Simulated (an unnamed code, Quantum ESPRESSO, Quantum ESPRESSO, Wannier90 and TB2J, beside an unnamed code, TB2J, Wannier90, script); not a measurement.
## TB2J couplings of MnSb against the force theorem without a model

How far can couplings from a Wannier model of MnSb be trusted?

Main program and level: Quantum ESPRESSO, Wannier90 and TB2J, beside the unnamed code; PBE, plane waves, collinear spins.

This account leaves out most program logs.

The database entry behind the starting cell differs from later determinations by our own check (a about 0.5 % long), so it need not match the best structure at ambient conditions.

In doubt: couplings from runs with rigid moments are approximate, which bears on exchange couplings and what follows from them.

## Step 1: Starting point

The structure is hexagonal, space group P6_3/mmc (No. 194). The conventional cell has a = 4.150 Å, b = 4.150 Å, c = 5.780 Å, α = 90.00°, β = 90.00°, γ = 120.00°. Nearest to Mn lie 6 Sb at 2.80 Å and 2 Mn at 2.89 Å. Sb has 6 Mn at 2.80 Å nearest. Farther neighbours are not listed.

Structure file:

```cif
data_structure
_symmetry_space_group_name_H-M 'P 1'
_symmetry_Int_Tables_number 1
_cell_length_a 4.1500
_cell_length_b 4.1500
_cell_length_c 5.7800
_cell_angle_alpha 90.000
_cell_angle_beta 90.000
_cell_angle_gamma 120.000
_cell_volume 86.21
loop_
_atom_site_label
_atom_site_type_symbol
_atom_site_fract_x
_atom_site_fract_y
_atom_site_fract_z
_atom_site_occupancy
Mn1 Mn 0.00000 0.00000 0.00000 1
Mn2 Mn 0.00000 0.00000 0.50000 1
Sb3 Sb 0.33333 0.66667 0.25000 1
Sb4 Sb 0.66667 0.33333 0.75000 1
```

The cell is taken from the Crystallography Open Database. 

## Step 2: Self-consistent run

Isotropic couplings come from the two spin channels of a collinear state, so this run has no spin–orbit coupling. It also sets the energy scale for the windows.

Starting order: parallel moments.

Input file scf.in:

```
&control
  calculation = 'scf', prefix = 'w', outdir = './tmp', pseudo_dir = './pseudo'
/
&system
  ibrav = 0, nat = 4, ntyp = 2
  ecutwfc = 82
  occupations = 'smearing', smearing = 'fd', degauss = 0.003675
  nbnd = 47
  nspin = 2
  starting_magnetization(1) = 0.350
/
&electrons
  conv_thr = 1e-09, mixing_beta = 0.4, mixing_mode = 'plain', electron_maxstep = 100
/
CELL_PARAMETERS angstrom
 4.15000000 0.00000000 0.00000000
 -2.07500000 3.59400543 0.00000000
 0.00000000 0.00000000 5.78000000
ATOMIC_SPECIES
 Mn 1.0 Mn.upf
 Sb 1.0 Sb.upf
ATOMIC_POSITIONS crystal
 Mn 0.00000000 0.00000000 0.00000000
 Mn 0.00000000 0.00000000 0.50000000
 Sb 0.33333333 0.66666667 0.25000000
 Sb 0.66666667 0.33333333 0.75000000
K_POINTS automatic
 6 6 4 0 0 0
```

On the command line:

```sh
> OMP_NUM_THREADS=1 mpirun -n 2 pw.x -nk 2 -in scf.in > scf.out
```

The job ended (2 MPI ranks of Arm Neoverse V2, shared host).

This step gave:

- Fermi energy: 12.41 eV
- magnetization: 6.81 μB
- absolute magnetization: 7.77 μB

Spin moment in the sphere by atom:

```
atom  spin moment in the sphere (μB)
 Mn1                            3.51
 Mn2                            3.51
 Sb3                           -0.14
 Sb4                           -0.14
```

The run ends ferromagnetic, in the typed pattern.

## Step 3: States on the Wannier mesh

This interface needs every point of a uniform mesh, without symmetry, and many empty states for the outer window.

Input file nscf.in:

```
&control
  calculation = 'nscf', prefix = 'w', outdir = './tmp', pseudo_dir = './pseudo', verbosity = 'low'
/
&system
  ibrav = 0, nat = 4, ntyp = 2
  ecutwfc = 82
  occupations = 'smearing', smearing = 'fd', degauss = 0.003675
  nbnd = 72
  nspin = 2
  starting_magnetization(1) = 0.350
  nosym = .true., noinv = .true.
/
&electrons
  conv_thr = 1e-09, mixing_beta = 0.4, mixing_mode = 'plain', electron_maxstep = 100, diago_full_acc = .true.
/
CELL_PARAMETERS angstrom
 4.15000000 0.00000000 0.00000000
 -2.07500000 3.59400543 0.00000000
 0.00000000 0.00000000 5.78000000
ATOMIC_SPECIES
 Mn 1.0 Mn.upf
 Sb 1.0 Sb.upf
ATOMIC_POSITIONS crystal
 Mn 0.00000000 0.00000000 0.00000000
 Mn 0.00000000 0.00000000 0.50000000
 Sb 0.33333333 0.66666667 0.25000000
 Sb 0.66666667 0.33333333 0.75000000
K_POINTS crystal
48
 0.0000000000 0.0000000000 0.0000000000 0.02083333
 0.0000000000 0.0000000000 0.3333333333 0.02083333
 0.0000000000 0.0000000000 0.6666666667 0.02083333
 ... (the rest of the uniform mesh)
```

On the command line:

```sh
> OMP_NUM_THREADS=1 mpirun -n 2 pw.x -nk 2 -in nscf.in > nscf.out
```

## Step 4: The interface to Wannier90, spin up

Overlaps and projections are written for Wannier90; the same call with spin_component = 'down' serves the other channel.

Input file pw2wan.in:

```
&inputpp
  outdir = './tmp', prefix = 'w', seedname = 'w_up'
  write_mmn = .true., write_amn = .true., spin_component = 'up'
/
```

On the command line:

```sh
> OMP_NUM_THREADS=1 mpirun -n 2 pw2wannier90.x -in pw2wan.in > pw2wannier90_up.out
```

## Step 5: Wannier90, spin up

Wannier90 first disentangles the subspace, then fixes the gauge.

Input file w_up.win:

```
num_wann = 26
num_bands = 54
exclude_bands = 1-18
dis_win_max = 37.35
dis_froz_max = 15.41
dis_num_iter = 200
dis_conv_tol = 1e-7
dis_mix_ratio = 0.8
num_iter = 100
conv_tol = 1e-6
conv_window = 4
num_print_cycles = 50
guiding_centres = true
write_hr = true
write_xyz = true
begin projections
f=0.000000,0.000000,0.000000:s;p;d
f=0.000000,0.000000,0.500000:s;p;d
f=0.333333,0.666667,0.250000:s;p
f=0.666667,0.333333,0.750000:s;p
end projections
begin unit_cell_cart
ang
 4.15000000 0.00000000 0.00000000
 -2.07500000 3.59400543 0.00000000
 0.00000000 0.00000000 5.78000000
end unit_cell_cart
begin atoms_frac
Mn 0.00000000 0.00000000 0.00000000
Mn 0.00000000 0.00000000 0.50000000
Sb 0.33333333 0.66666667 0.25000000
Sb 0.66666667 0.33333333 0.75000000
end atoms_frac
mp_grid = 4 4 3
begin kpoints
 0.0000000000 0.0000000000 0.0000000000
 0.0000000000 0.0000000000 0.3333333333
 0.0000000000 0.0000000000 0.6666666667
 ... (the rest of the uniform mesh)
end kpoints
```

On the command line:

```sh
> OMP_NUM_THREADS=1 mpirun -n 2 wannier90.x w_up > wannier90_up.out
```

This step gave:

```yaml
gauge_invariant_spread: 25.33 Å²
diagonal_spread: 0.005818 Å²
off_diagonal_spread: 7.086 Å²
total_spread: 32.42 Å²
```

Interpolated by postw90 (geninterp) along a path through the zone, the model misses the run's bands near the Fermi energy by 32 meV r.m.s. (122 meV at most).

## Step 6: Wannier90, spin down

w_dn.win is the same file as w_up.win; the overlaps are those of the other spin channel.

On the command line:

```sh
> OMP_NUM_THREADS=1 mpirun -n 2 wannier90.x w_dn > wannier90_dn.out
```

Hardware: 2 MPI ranks.

This step gave:

```yaml
gauge_invariant_spread: 26.22 Å²
diagonal_spread: 0.004419 Å²
off_diagonal_spread: 7.596 Å²
total_spread: 33.82 Å²
```

Interpolated by postw90 (geninterp) along a path through the zone, the model misses the run's bands near the Fermi energy by 9.8 meV r.m.s. (38 meV at most).

## Step 7: Couplings by TB2J, mesh 7×7×5

TB2J builds Green's functions from the two spin models and rotates the on-site exchange splitting of each magnetic atom.

On the command line:

```sh
> OMP_NUM_THREADS=1 wann2J.py --posfile POSCAR --efermi 12.4133 --kmesh 7 7 5 --elements Mn --prefix_up w_up --prefix_down w_dn --emin -12.8 --nz 60 --rcut 8 --np 1 --output_path TB2J_results > tb2j.out
```

exchange.out, its first lines:

```text
==========================================================================================
Information:
Exchange parameters generated by TB2J 0.9.22
 Input from collinear Wannier90 data.
 Tight binding data from ./.
 Prefix of wannier function files:w_up and w_dn.
Warning: Please check if the noise level of Wannier function Hamiltonian to make sure it is much smaller than the exchange values.

Wannier90 WS interpolation: global ndegen Wigner-Seitz weights (scheme 1).

==========================================================================================
Cell (Angstrom):
4.15000000  0.00000000  0.00000000
-2.07500000  3.59400543  0.00000000
0.00000000  0.00000000  5.78000000

==========================================================================================
Atoms:
(Note: charge and magmoms only count the wannier functions.)
Atom number        x             y             z       w_charge  w_magmom
Mn1             0.00000000    0.00000000    0.00000000    7.8310    3.6485
Mn2             0.00000000    0.00000000    2.89000000    7.8304    3.6434
Sb1            -0.00000000    2.39600362    1.44500000    4.1791   -0.2145
Sb2             2.07500000    1.19800181    4.33500000    4.1690   -0.2114
Total                                                    24.0096    6.8660

==========================================================================================
Orbitals used in decomposition:
The name of the orbitals for the decomposition:
Mn1 : ['orb_1', 'orb_2', 'orb_3', 'orb_4', 'orb_5', 'orb_6', 'orb_7', 'orb_8', 'orb_9']
Mn2 : ['orb_1', 'orb_2', 'orb_3', 'orb_4', 'orb_5', 'orb_6', 'orb_7', 'orb_8', 'orb_9']

==========================================================================================
Exchange:
    i      j          R        J_iso(meV)          vector          distance(A)
----------------------------------------------------------------------------------------
   Mn1   Mn2   (  0,   0,  -1) 19.0306   ( 0.000,  0.000, -2.890)  2.890
J_iso: 19.0306
Combined J tensor (meV) [J = Jiso*I + DMI_antisymmetric + Jani_symmetric]:
[[19.031  0.     0.   ]
 [ 0.    19.031  0.   ]
 [ 0.     0.    19.031]]
----------------------------------------------------------------------------------------
   Mn1   Mn2   (  0,   0,   0)  3.3819   ( 0.000,  0.000,  2.890)  2.890
J_iso:  3.3819
Combined J tensor (meV) [J = Jiso*I + DMI_antisymmetric + Jani_symmetric]:
[[3.382 0.    0.   ]
 [0.    3.382 0.   ]
 [0.    0.    3.382]]
----------------------------------------------------------------------------------------
   Mn2   Mn1   (  0,   0,   0)  3.3819   ( 0.000,  0.000, -2.890)  2.890
J_iso:  3.3819
Combined J tensor (meV) [J = Jiso*I + DMI_antisymmetric + Jani_symmetric]:
[[3.382 0.    0.   ]
 [0.    3.382 0.   ]
 [0.    0.    3.382]]
----------------------------------------------------------------------------------------
   Mn2   Mn1   (  0,   0,   1) 19.0306   ( 0.000,  0.000,  2.890)  2.890
J_iso: 19.0306
Combined J tensor (meV) [J = Jiso*I + DMI_antisymmetric + Jani_symmetric]:
```

## Step 8: The force theorem without a model

The same theorem can be summed over the plane-wave states with the whole exchange field, which needs no model and serves as the reference.

Input file input.yaml:

```yaml
crystal:
  lattice:
    - [4.15, 0.0, 0.0]
    - [-2.075, 3.5940054257, 0.0]
    - [0.0, 0.0, 5.78]
  atoms:
    - { symbol: Mn, position: [0.0, 0.0, 0.0], spin: 3.5 }
    - { symbol: Mn, position: [0.0, 0.0, 0.5], spin: 3.5 }
    - { symbol: Sb, position: [0.3333333333, 0.6666666667, 0.25] }
    - { symbol: Sb, position: [0.6666666667, 0.3333333333, 0.75] }
magnetization:
  spin_polarized: true
kpoints:
  mp_grid: { grid: [6, 6, 4] }
scf:
  occupations: { method: fermi_dirac, width: 0.1 }
  max_iter: 120
hamiltonian:
  xc: pbe
output:
  eigenstates:
    nscf_kmesh: { grid: [7, 7, 5] }
    top_band: c90
    exchange_couplings: { magnetic: [{ species: Mn }], moments: rigid }
```

On the command line:

```sh
> dft run input.yaml --threads 2 --pin off --max-ram 5120MiB --backend cpu --events-out ev --progress --plain --runs-dir out
```

It took 22 s on 2 threads; peak memory 0.56 GiB; 43 s of CPU time.

Both sets by shell (meV; means, or a range where the pairs of a shell differ clearly):

```
 pair  distance (Å)  pairs             TB2J  without a model
Mn-Mn         2.890      4     3.38 to 19.0             19.2
Mn-Mn         4.150     12    -3.40 to 3.86             4.89
Mn-Mn         5.057     24    -4.04 to 7.14           0.0637
Mn-Mn         5.780      4   -1.68 to -1.55            -3.91
Mn-Mn         7.116     24   -0.782 to 1.02           0.0329
Mn-Mn         7.188     12  -1.27 to -0.880           -0.816
```

## Step 9: Results

- J of Mn-Mn at 2.890 Å, TB2J (E = −Σ J e·e, ordered pairs): 3.38 to 19.0 meV
- J of Mn-Mn at 2.890 Å, without a model: 19.2 meV
- r.m.s. difference over the listed pairs: 75 % of the reference

**Reading.** For the strongest shell of the reference, Mn-Mn at 2.890 Å, TB2J gives 3.38 to 19.0 meV and the sum without a model 19.2 meV; over all listed pairs the two differ by 75 % of the reference (r.m.s.). Bonds that the symmetry of this state makes equal differ in TB2J by up to 82 % of its largest coupling, so the Wannier model or TB2J's handling of it breaks the symmetry, and the couplings can't be used. TB2J takes the on-site part of the exchange splitting and leaves out spin-dependent hoppings, so its couplings hang on the Wannier functions; known faults of TB2J with misplaced Wannier centres can add to a miss. The reference is free of that choice, but its convergence in the mesh wasn't tested. Potentials (norm-conserving and PAW), meshes and smearings (0.05 and 0.1 eV) differ too, and the largest site moments are 3.51 and 3.43 μB. Both rotate rigid moments at a frozen potential, which can miss size and sign. The typed state was kept; it was not shown to be the lowest, and a real sample may order otherwise.

[Logs and program files are shortened in this print: banners, set-up blocks, solver, clock and traceback lines can be left out without a mark of their own.]

[Logs are printed without paths, hosts, clocks, repeated set-up lines and the standing remarks that a program may print on its own settings, such as how far it seeks lower states.]

[Hosts, paths, dates, database ids (printed as entryN), source tags and the programs' standing remarks are cut or masked in the printed files.]

[Where a cell is said to come from a database of computed structures, the database is the Materials Project.]

[Lattice constants of own cells that a recipe calls measured were typed without a cited source.]

[This study's Quantum ESPRESSO runs used version 7.5.]
